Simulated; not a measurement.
# Collinear magnetic orders of SrIrO3

Wanted: the moments of SrIrO3 and the energy of each order that was tried.

Main program and level: unnamed code; PBEsol with U = 2 eV on Ir d; plane-wave spin-polarised DFT, collinear, default PAW files, self-consistent single point.

This is a report of a sequence of runs, with most program output left out.

In doubt: warnings of the run leave room for a lower electronic state (steps 4, 5), so energies may not be the lowest and differences between runs may mislead.

### 1. The structure

It takes space group Pnma (No. 62, orthorhombic). The conventional cell has a = 5.689 Å, b = 7.944 Å, c = 5.642 Å, α = 90.00°, β = 90.00°, γ = 90.00°. Nearest to Sr lie 8 O at 2.43 to 2.83 Å. Nearest to Ir lie 6 O at 2.04 to 2.06 Å. Nearest to O lie 2 Ir at 2.04 Å and 2 Sr at 2.43 to 2.57 Å. O has 2 Ir at 2.06 Å and 3 Sr at 2.46 to 2.83 Å nearest. Farther neighbours and most contacts between anions are not listed.

### 2. Run 1 (ferro ++++)

The first start has every moment pointing the same way.

input.yaml reads:

```yaml
crystal:
  lattice:
    - [5.688867, 0.0, 0.0]
    - [0.0, 7.943546, 0.0]
    - [0.0, 0.0, 5.641677]
  atoms:
    - { symbol: Sr, position: [0.041654, 0.25, 0.989901] }
    - { symbol: Sr, position: [0.541654, 0.25, 0.510099] }
    - { symbol: Sr, position: [0.958346, 0.75, 0.010099] }
    - { symbol: Sr, position: [0.458346, 0.75, 0.489901] }
    - { symbol: Ir, position: [0.0, 0.0, 0.5], spin: 1.0 }
    - { symbol: Ir, position: [0.5, 0.5, 0.0], spin: 1.0 }
    - { symbol: Ir, position: [0.0, 0.5, 0.5], spin: 1.0 }
    - { symbol: Ir, position: [0.5, 0.0, 0.0], spin: 1.0 }
    - { symbol: O, position: [0.984392, 0.25, 0.417272] }
    - { symbol: O, position: [0.484392, 0.25, 0.082728] }
    - { symbol: O, position: [0.015608, 0.75, 0.582728] }
    - { symbol: O, position: [0.515608, 0.75, 0.917272] }
    - { symbol: O, position: [0.787726, 0.04453, 0.788291] }
    - { symbol: O, position: [0.287726, 0.45547, 0.711709] }
    - { symbol: O, position: [0.212274, 0.54453, 0.211709] }
    - { symbol: O, position: [0.712274, 0.95547, 0.288291] }
    - { symbol: O, position: [0.212274, 0.95547, 0.211709] }
    - { symbol: O, position: [0.712274, 0.54453, 0.288291] }
    - { symbol: O, position: [0.787726, 0.45547, 0.788291] }
    - { symbol: O, position: [0.287726, 0.04453, 0.711709] }
magnetization:
  spin_polarized: true
kpoints:
  mp_grid: { grid: [6, 4, 6] }
hamiltonian:
  xc: pbesol
  hubbard:
    sites: [{ species: Ir, l: d, u_eff: 2.0 }]
    projectors: ortho-atomic
scf:
  occupations: { method: fermi_dirac, width: 0.05 }
checkpoint:
  write: ground.run
  compress: false
  write_wavefunctions: false
  write_every: 100000
```

The run is started by

```
$ dft run input.yaml --threads 16 --pin off --max-ram 30720MiB --backend cpu --events-out ev --progress --plain --runs-dir out
```

Elapsed: 3.2 min, on 16 threads of Arm Neoverse V1, shared host; peak memory 7.7 GiB.

Site moment by atom:

```
atom  site moment (μB)
 Sr1             0.004
 Sr2             0.004
 Sr3             0.004
 Sr4             0.004
 Ir5             0.402
 Ir6             0.402
 Ir7             0.402
 Ir8             0.402
  O9             0.125
 O10             0.125
 O11             0.125
 O12             0.125
 O13             0.115
 O14             0.115
 O15             0.115
 O16             0.115
 O17             0.115
 O18             0.115
 O19             0.115
 O20             0.115
```

The run ends ferromagnetic, with moments up to 0.402 μB.

### 3. Order 2, typed as antiferro +−−+

Opposed moments come next; the k mesh has the same density, so that energies compare.

To compare like with like, the orbital state of the lowest run so far is carried over.

input.yaml: that of step 2 with these lines changed.

```diff
@@ -11,4 +11,4 @@
     - { symbol: Ir, position: [0.0, 0.0, 0.5], spin: 1.0 }
-    - { symbol: Ir, position: [0.5, 0.5, 0.0], spin: 1.0 }
-    - { symbol: Ir, position: [0.0, 0.5, 0.5], spin: 1.0 }
+    - { symbol: Ir, position: [0.5, 0.5, 0.0], spin: -1.0 }
+    - { symbol: Ir, position: [0.0, 0.5, 0.5], spin: -1.0 }
     - { symbol: Ir, position: [0.5, 0.0, 0.0], spin: 1.0 }
@@ -33,3 +33,64 @@
   hubbard:
-    sites: [{ species: Ir, l: d, u_eff: 2.0 }]
+    occupation_matrices:
+      a4_more:
+        matrix:
+          - [0.8449, -0.0919, 0.0711, -0.1986, 0.0138]
+          - [-0.0919, 0.488, 0.0023, 0.0501, 0.0854]
+          - [0.0711, 0.0023, 0.9319, 0.1258, 0.0061]
+          - [-0.1986, 0.0501, 0.1258, 0.605, -0.0247]
+          - [0.0138, 0.0854, 0.0061, -0.0247, 0.9623]
+      a4_less:
+        matrix:
+          - [0.7209, -0.0845, 0.0613, -0.1319, -0.0754]
+          - [-0.0845, 0.4749, -0.003, 0.0433, 0.0747]
+          - [0.0613, -0.003, 0.828, 0.1117, -0.0207]
+          - [-0.1319, 0.0433, 0.1117, 0.5536, 0.0139]
+          - [-0.0754, 0.0747, -0.0207, 0.0139, 0.7515]
+      a5_more:
+        matrix:
+          - [0.8449, 0.0919, 0.0711, -0.1986, -0.0138]
+          - [0.0919, 0.488, -0.0023, -0.0501, 0.0854]
+          - [0.0711, -0.0023, 0.9319, 0.1258, -0.0061]
+          - [-0.1986, -0.0501, 0.1258, 0.605, 0.0247]
+          - [-0.0138, 0.0854, -0.0061, 0.0247, 0.9623]
+      a5_less:
+        matrix:
+          - [0.7209, 0.0845, 0.0613, -0.1319, 0.0754]
+          - [0.0845, 0.4749, 0.003, -0.0433, 0.0747]
+          - [0.0613, 0.003, 0.828, 0.1117, 0.0207]
+          - [-0.1319, -0.0433, 0.1117, 0.5536, -0.0139]
+          - [0.0754, 0.0747, 0.0207, -0.0139, 0.7515]
+      a6_more:
+        matrix:
+          - [0.8449, -0.0919, -0.0711, -0.1986, -0.0138]
+          - [-0.0919, 0.488, -0.0023, 0.0501, -0.0854]
+          - [-0.0711, -0.0023, 0.9319, -0.1258, 0.0061]
+          - [-0.1986, 0.0501, -0.1258, 0.605, 0.0247]
+          - [-0.0138, -0.0854, 0.0061, 0.0247, 0.9623]
+      a6_less:
+        matrix:
+          - [0.7209, -0.0845, -0.0613, -0.1319, 0.0754]
+          - [-0.0845, 0.4749, 0.003, 0.0433, -0.0747]
+          - [-0.0613, 0.003, 0.828, -0.1117, -0.0207]
+          - [-0.1319, 0.0433, -0.1117, 0.5536, -0.0139]
+          - [0.0754, -0.0747, -0.0207, -0.0139, 0.7515]
+      a7_more:
+        matrix:
+          - [0.8449, 0.0919, -0.0711, -0.1986, 0.0138]
+          - [0.0919, 0.488, 0.0023, -0.0501, -0.0854]
+          - [-0.0711, 0.0023, 0.9319, -0.1258, -0.0061]
+          - [-0.1986, -0.0501, -0.1258, 0.605, -0.0247]
+          - [0.0138, -0.0854, -0.0061, -0.0247, 0.9623]
+      a7_less:
+        matrix:
+          - [0.7209, 0.0845, -0.0613, -0.1319, -0.0754]
+          - [0.0845, 0.4749, -0.003, -0.0433, -0.0747]
+          - [-0.0613, -0.003, 0.828, -0.1117, 0.0207]
+          - [-0.1319, -0.0433, -0.1117, 0.5536, 0.0139]
+          - [-0.0754, -0.0747, 0.0207, 0.0139, 0.7515]
+    sites:
+      - { site: 4, l: d, u_eff: 2.0, starting_ns: [{ spin: up, occupation_matrix: a4_more }, { spin: down, occupation_matrix: a4_less }] }
+      - { site: 5, l: d, u_eff: 2.0, starting_ns: [{ spin: up, occupation_matrix: a5_less }, { spin: down, occupation_matrix: a5_more }] }
+      - { site: 6, l: d, u_eff: 2.0, starting_ns: [{ spin: up, occupation_matrix: a6_less }, { spin: down, occupation_matrix: a6_more }] }
+      - { site: 7, l: d, u_eff: 2.0, starting_ns: [{ spin: up, occupation_matrix: a7_more }, { spin: down, occupation_matrix: a7_less }] }
     projectors: ortho-atomic
@@ -37,2 +98,3 @@
   occupations: { method: fermi_dirac, width: 0.05 }
+  lower_state_search: "off"
 checkpoint:
```

Run time: 33 s. Hardware: 16 threads; peak memory 4.2 GiB; 8.4 min of CPU time.

Site moment by atom:

```
atom  site moment (μB)
 Sr1             0.000
 Sr2             0.000
 Sr3             0.000
 Sr4             0.000
 Ir5             0.276
 Ir6            -0.276
 Ir7            -0.276
 Ir8             0.276
  O9             0.000
 O10             0.000
 O11             0.000
 O12             0.000
 O13             0.097
 O14            -0.097
 O15            -0.097
 O16             0.097
 O17             0.097
 O18            -0.097
 O19            -0.097
 O20             0.097
```

The run ends antiferromagnetic, with moments up to 0.276 μB, 2.48 meV an atom above the first run in free energy.

### 4. Run 3 (antiferro +−+−)

The density is converged from the given moments; the state reached depends on that start.

To compare like with like, the orbital state of the lowest run so far is carried over.

input.yaml: that of step 3 with these lines changed.

```diff
@@ -12,4 +12,4 @@
     - { symbol: Ir, position: [0.5, 0.5, 0.0], spin: -1.0 }
-    - { symbol: Ir, position: [0.0, 0.5, 0.5], spin: -1.0 }
-    - { symbol: Ir, position: [0.5, 0.0, 0.0], spin: 1.0 }
+    - { symbol: Ir, position: [0.0, 0.5, 0.5], spin: 1.0 }
+    - { symbol: Ir, position: [0.5, 0.0, 0.0], spin: -1.0 }
     - { symbol: O, position: [0.984392, 0.25, 0.417272] }
@@ -93,4 +93,4 @@
       - { site: 5, l: d, u_eff: 2.0, starting_ns: [{ spin: up, occupation_matrix: a5_less }, { spin: down, occupation_matrix: a5_more }] }
-      - { site: 6, l: d, u_eff: 2.0, starting_ns: [{ spin: up, occupation_matrix: a6_less }, { spin: down, occupation_matrix: a6_more }] }
-      - { site: 7, l: d, u_eff: 2.0, starting_ns: [{ spin: up, occupation_matrix: a7_more }, { spin: down, occupation_matrix: a7_less }] }
+      - { site: 6, l: d, u_eff: 2.0, starting_ns: [{ spin: up, occupation_matrix: a6_more }, { spin: down, occupation_matrix: a6_less }] }
+      - { site: 7, l: d, u_eff: 2.0, starting_ns: [{ spin: up, occupation_matrix: a7_less }, { spin: down, occupation_matrix: a7_more }] }
     projectors: ortho-atomic
```

Elapsed: 62 s, on 16 threads; peak memory 4.3 GiB; 16 min of CPU time.

Site moment by atom:

```
atom  site moment (μB)
 Sr1             0.000
 Sr2             0.000
 Sr3             0.000
 Sr4             0.000
 Ir5             0.152
 Ir6            -0.152
 Ir7             0.152
 Ir8            -0.152
  O9             0.082
 O10            -0.082
 O11             0.082
 O12            -0.082
 O13             0.027
 O14            -0.027
 O15             0.027
 O16            -0.027
 O17             0.027
 O18            -0.027
 O19             0.027
 O20            -0.027
```

The run ends antiferromagnetic, with moments up to 0.152 μB, 3.52 meV an atom above the first run in free energy.

### 5. Run 4 (antiferro ++−−)

The shells start from the occupation matrices of the lowest run so far, in the hope that the orders share one orbital state.

input.yaml: that of step 4 with these lines changed.

```diff
@@ -11,4 +11,4 @@
     - { symbol: Ir, position: [0.0, 0.0, 0.5], spin: 1.0 }
-    - { symbol: Ir, position: [0.5, 0.5, 0.0], spin: -1.0 }
-    - { symbol: Ir, position: [0.0, 0.5, 0.5], spin: 1.0 }
+    - { symbol: Ir, position: [0.5, 0.5, 0.0], spin: 1.0 }
+    - { symbol: Ir, position: [0.0, 0.5, 0.5], spin: -1.0 }
     - { symbol: Ir, position: [0.5, 0.0, 0.0], spin: -1.0 }
@@ -92,4 +92,4 @@
       - { site: 4, l: d, u_eff: 2.0, starting_ns: [{ spin: up, occupation_matrix: a4_more }, { spin: down, occupation_matrix: a4_less }] }
-      - { site: 5, l: d, u_eff: 2.0, starting_ns: [{ spin: up, occupation_matrix: a5_less }, { spin: down, occupation_matrix: a5_more }] }
-      - { site: 6, l: d, u_eff: 2.0, starting_ns: [{ spin: up, occupation_matrix: a6_more }, { spin: down, occupation_matrix: a6_less }] }
+      - { site: 5, l: d, u_eff: 2.0, starting_ns: [{ spin: up, occupation_matrix: a5_more }, { spin: down, occupation_matrix: a5_less }] }
+      - { site: 6, l: d, u_eff: 2.0, starting_ns: [{ spin: up, occupation_matrix: a6_less }, { spin: down, occupation_matrix: a6_more }] }
       - { site: 7, l: d, u_eff: 2.0, starting_ns: [{ spin: up, occupation_matrix: a7_less }, { spin: down, occupation_matrix: a7_more }] }
```

Run time: 68 s. Hardware: 16 threads; peak memory 4.2 GiB.

The run ends non-magnetic by the rule used here (no moment over 0.15 μB; the largest is 0.000), 4.10 meV an atom above the first run in free energy.

### 6. Start 5: ferri +++−

To compare like with like, the orbital state of the lowest run so far is carried over.

input.yaml: that of step 5 with these lines changed.

```diff
@@ -12,3 +12,3 @@
     - { symbol: Ir, position: [0.5, 0.5, 0.0], spin: 1.0 }
-    - { symbol: Ir, position: [0.0, 0.5, 0.5], spin: -1.0 }
+    - { symbol: Ir, position: [0.0, 0.5, 0.5], spin: 1.0 }
     - { symbol: Ir, position: [0.5, 0.0, 0.0], spin: -1.0 }
@@ -93,3 +93,3 @@
       - { site: 5, l: d, u_eff: 2.0, starting_ns: [{ spin: up, occupation_matrix: a5_more }, { spin: down, occupation_matrix: a5_less }] }
-      - { site: 6, l: d, u_eff: 2.0, starting_ns: [{ spin: up, occupation_matrix: a6_less }, { spin: down, occupation_matrix: a6_more }] }
+      - { site: 6, l: d, u_eff: 2.0, starting_ns: [{ spin: up, occupation_matrix: a6_more }, { spin: down, occupation_matrix: a6_less }] }
       - { site: 7, l: d, u_eff: 2.0, starting_ns: [{ spin: up, occupation_matrix: a7_less }, { spin: down, occupation_matrix: a7_more }] }
```

The job ended after 7.3 min (16 threads; peak memory 12 GiB; 1.9 h of CPU time).

The program warns that the typed orbital occupations were not kept in this run.

The run ends ferromagnetic, with moments up to 0.402 μB; some typed moments turned over.

### 7. Energies of the orders

Lowest of the starts tried; no proof of the ground state; «order kept» is no where a typed moment turned over or fell under 0.15 μB. Ranking, by row:

```
   typed order        final state  order kept  energy over the lowest (meV an atom)  energy (meV a magnetic atom)  largest moment (μB)  net moment (μB a cell)  atoms
    ferro ++++      ferromagnetic         yes                                     0                             0                0.402                    3.75     20
    ferri +++-      ferromagnetic          no                                     0                             0                0.402                    3.75     20
antiferro +--+  antiferromagnetic         yes                                 2.481                          12.4                0.276                       0     20
antiferro +-+-  antiferromagnetic         yes                                 3.523                         17.62                0.152                       0     20
antiferro ++--       non-magnetic          no                                 4.098                         20.49                    0                       0     20
```

### 8. Against a Heisenberg model

Couplings from a run on the lowest state (constrained moments), the nearest shells, then any above a tenth of the largest J:

```
 pair  distance (Å)  mean J (meV)  range within the shell (meV)
Ir–Ir          3.97          7.53                             0
Ir–Ir          4.01          6.48                             0
Ir–Ir          5.64         -1.15                          0.15
Ir–Ir          5.69        -0.936                             0
Ir–Ir          6.90         0.164                             0
Ir–Ir          6.94         0.173                             0
Ir–Ir          7.94         -1.09                             0
Ir–Ir          8.01        -0.278                          0.32
```

With E = −Σ J e·e over ordered pairs, summed pair by pair out to 11.92 Å, the orders cost (meV a magnetic atom):

```
   typed order  self-consistent  from the couplings
    ferro ++++              0.0                 0.0
antiferro +--+             12.4                14.0
antiferro +-+-             17.6                38.8
```

### 9. Results

| Quantity | Value |
| --- | --- |
| lowest state found | ferromagnetic (typed ferro ++++) |
| largest site moment in that state | 0.402 μB |
| net moment a cell in that state | 3.75 μB |
| next state | antiferromagnetic, 12.4 meV a magnetic atom higher |

In words: Of the runs that finished, the ferromagnetic state from the start «ferro ++++» lies lowest, with moments up to 0.402 μB, 12 meV a magnetic atom below the next, an antiferromagnetic state. 2 of 5 starts lost or turned typed moments, so their energies belong to the state reached, not the one typed. Some runs did not keep the orbital occupations they were started from; how far that moves their energies was not tested. The couplings rank the orders as the self-consistent runs do, but miss their sizes by more than the largest. These are free energies at a smearing of 0.05 eV; extrapolated to zero width the step to the next state is 14.8 meV a magnetic atom.

**Limits.** Only free energies at a smearing of 0.05 eV are compared; with states at the Fermi level the differences shift at zero width. Only 4 distinct collinear end states were compared; further patterns, canted and longer-period orders are not in the ranking. The cell is a computed entry of a database, at its computed volume; whether it is the phase that this substance takes at low temperature was not checked, so the results belong to this structure alone. The self-consistent state leaves out spin–orbit coupling, though moments sit on 4d or 5d atoms.

[Logs and program files are shortened in this print: banners, set-up blocks, solver, clock and traceback lines can be left out without a mark of their own.]

[Logs are printed without paths, hosts, clocks, repeated set-up lines and the standing remarks that a program may print on its own settings, such as how far it seeks lower states.]

[Hosts, paths, dates, database ids (printed as entryN), source tags and the programs' standing remarks are cut or masked in the printed files.]

[Where a cell is said to come from a database of computed structures, the database is the Materials Project.]
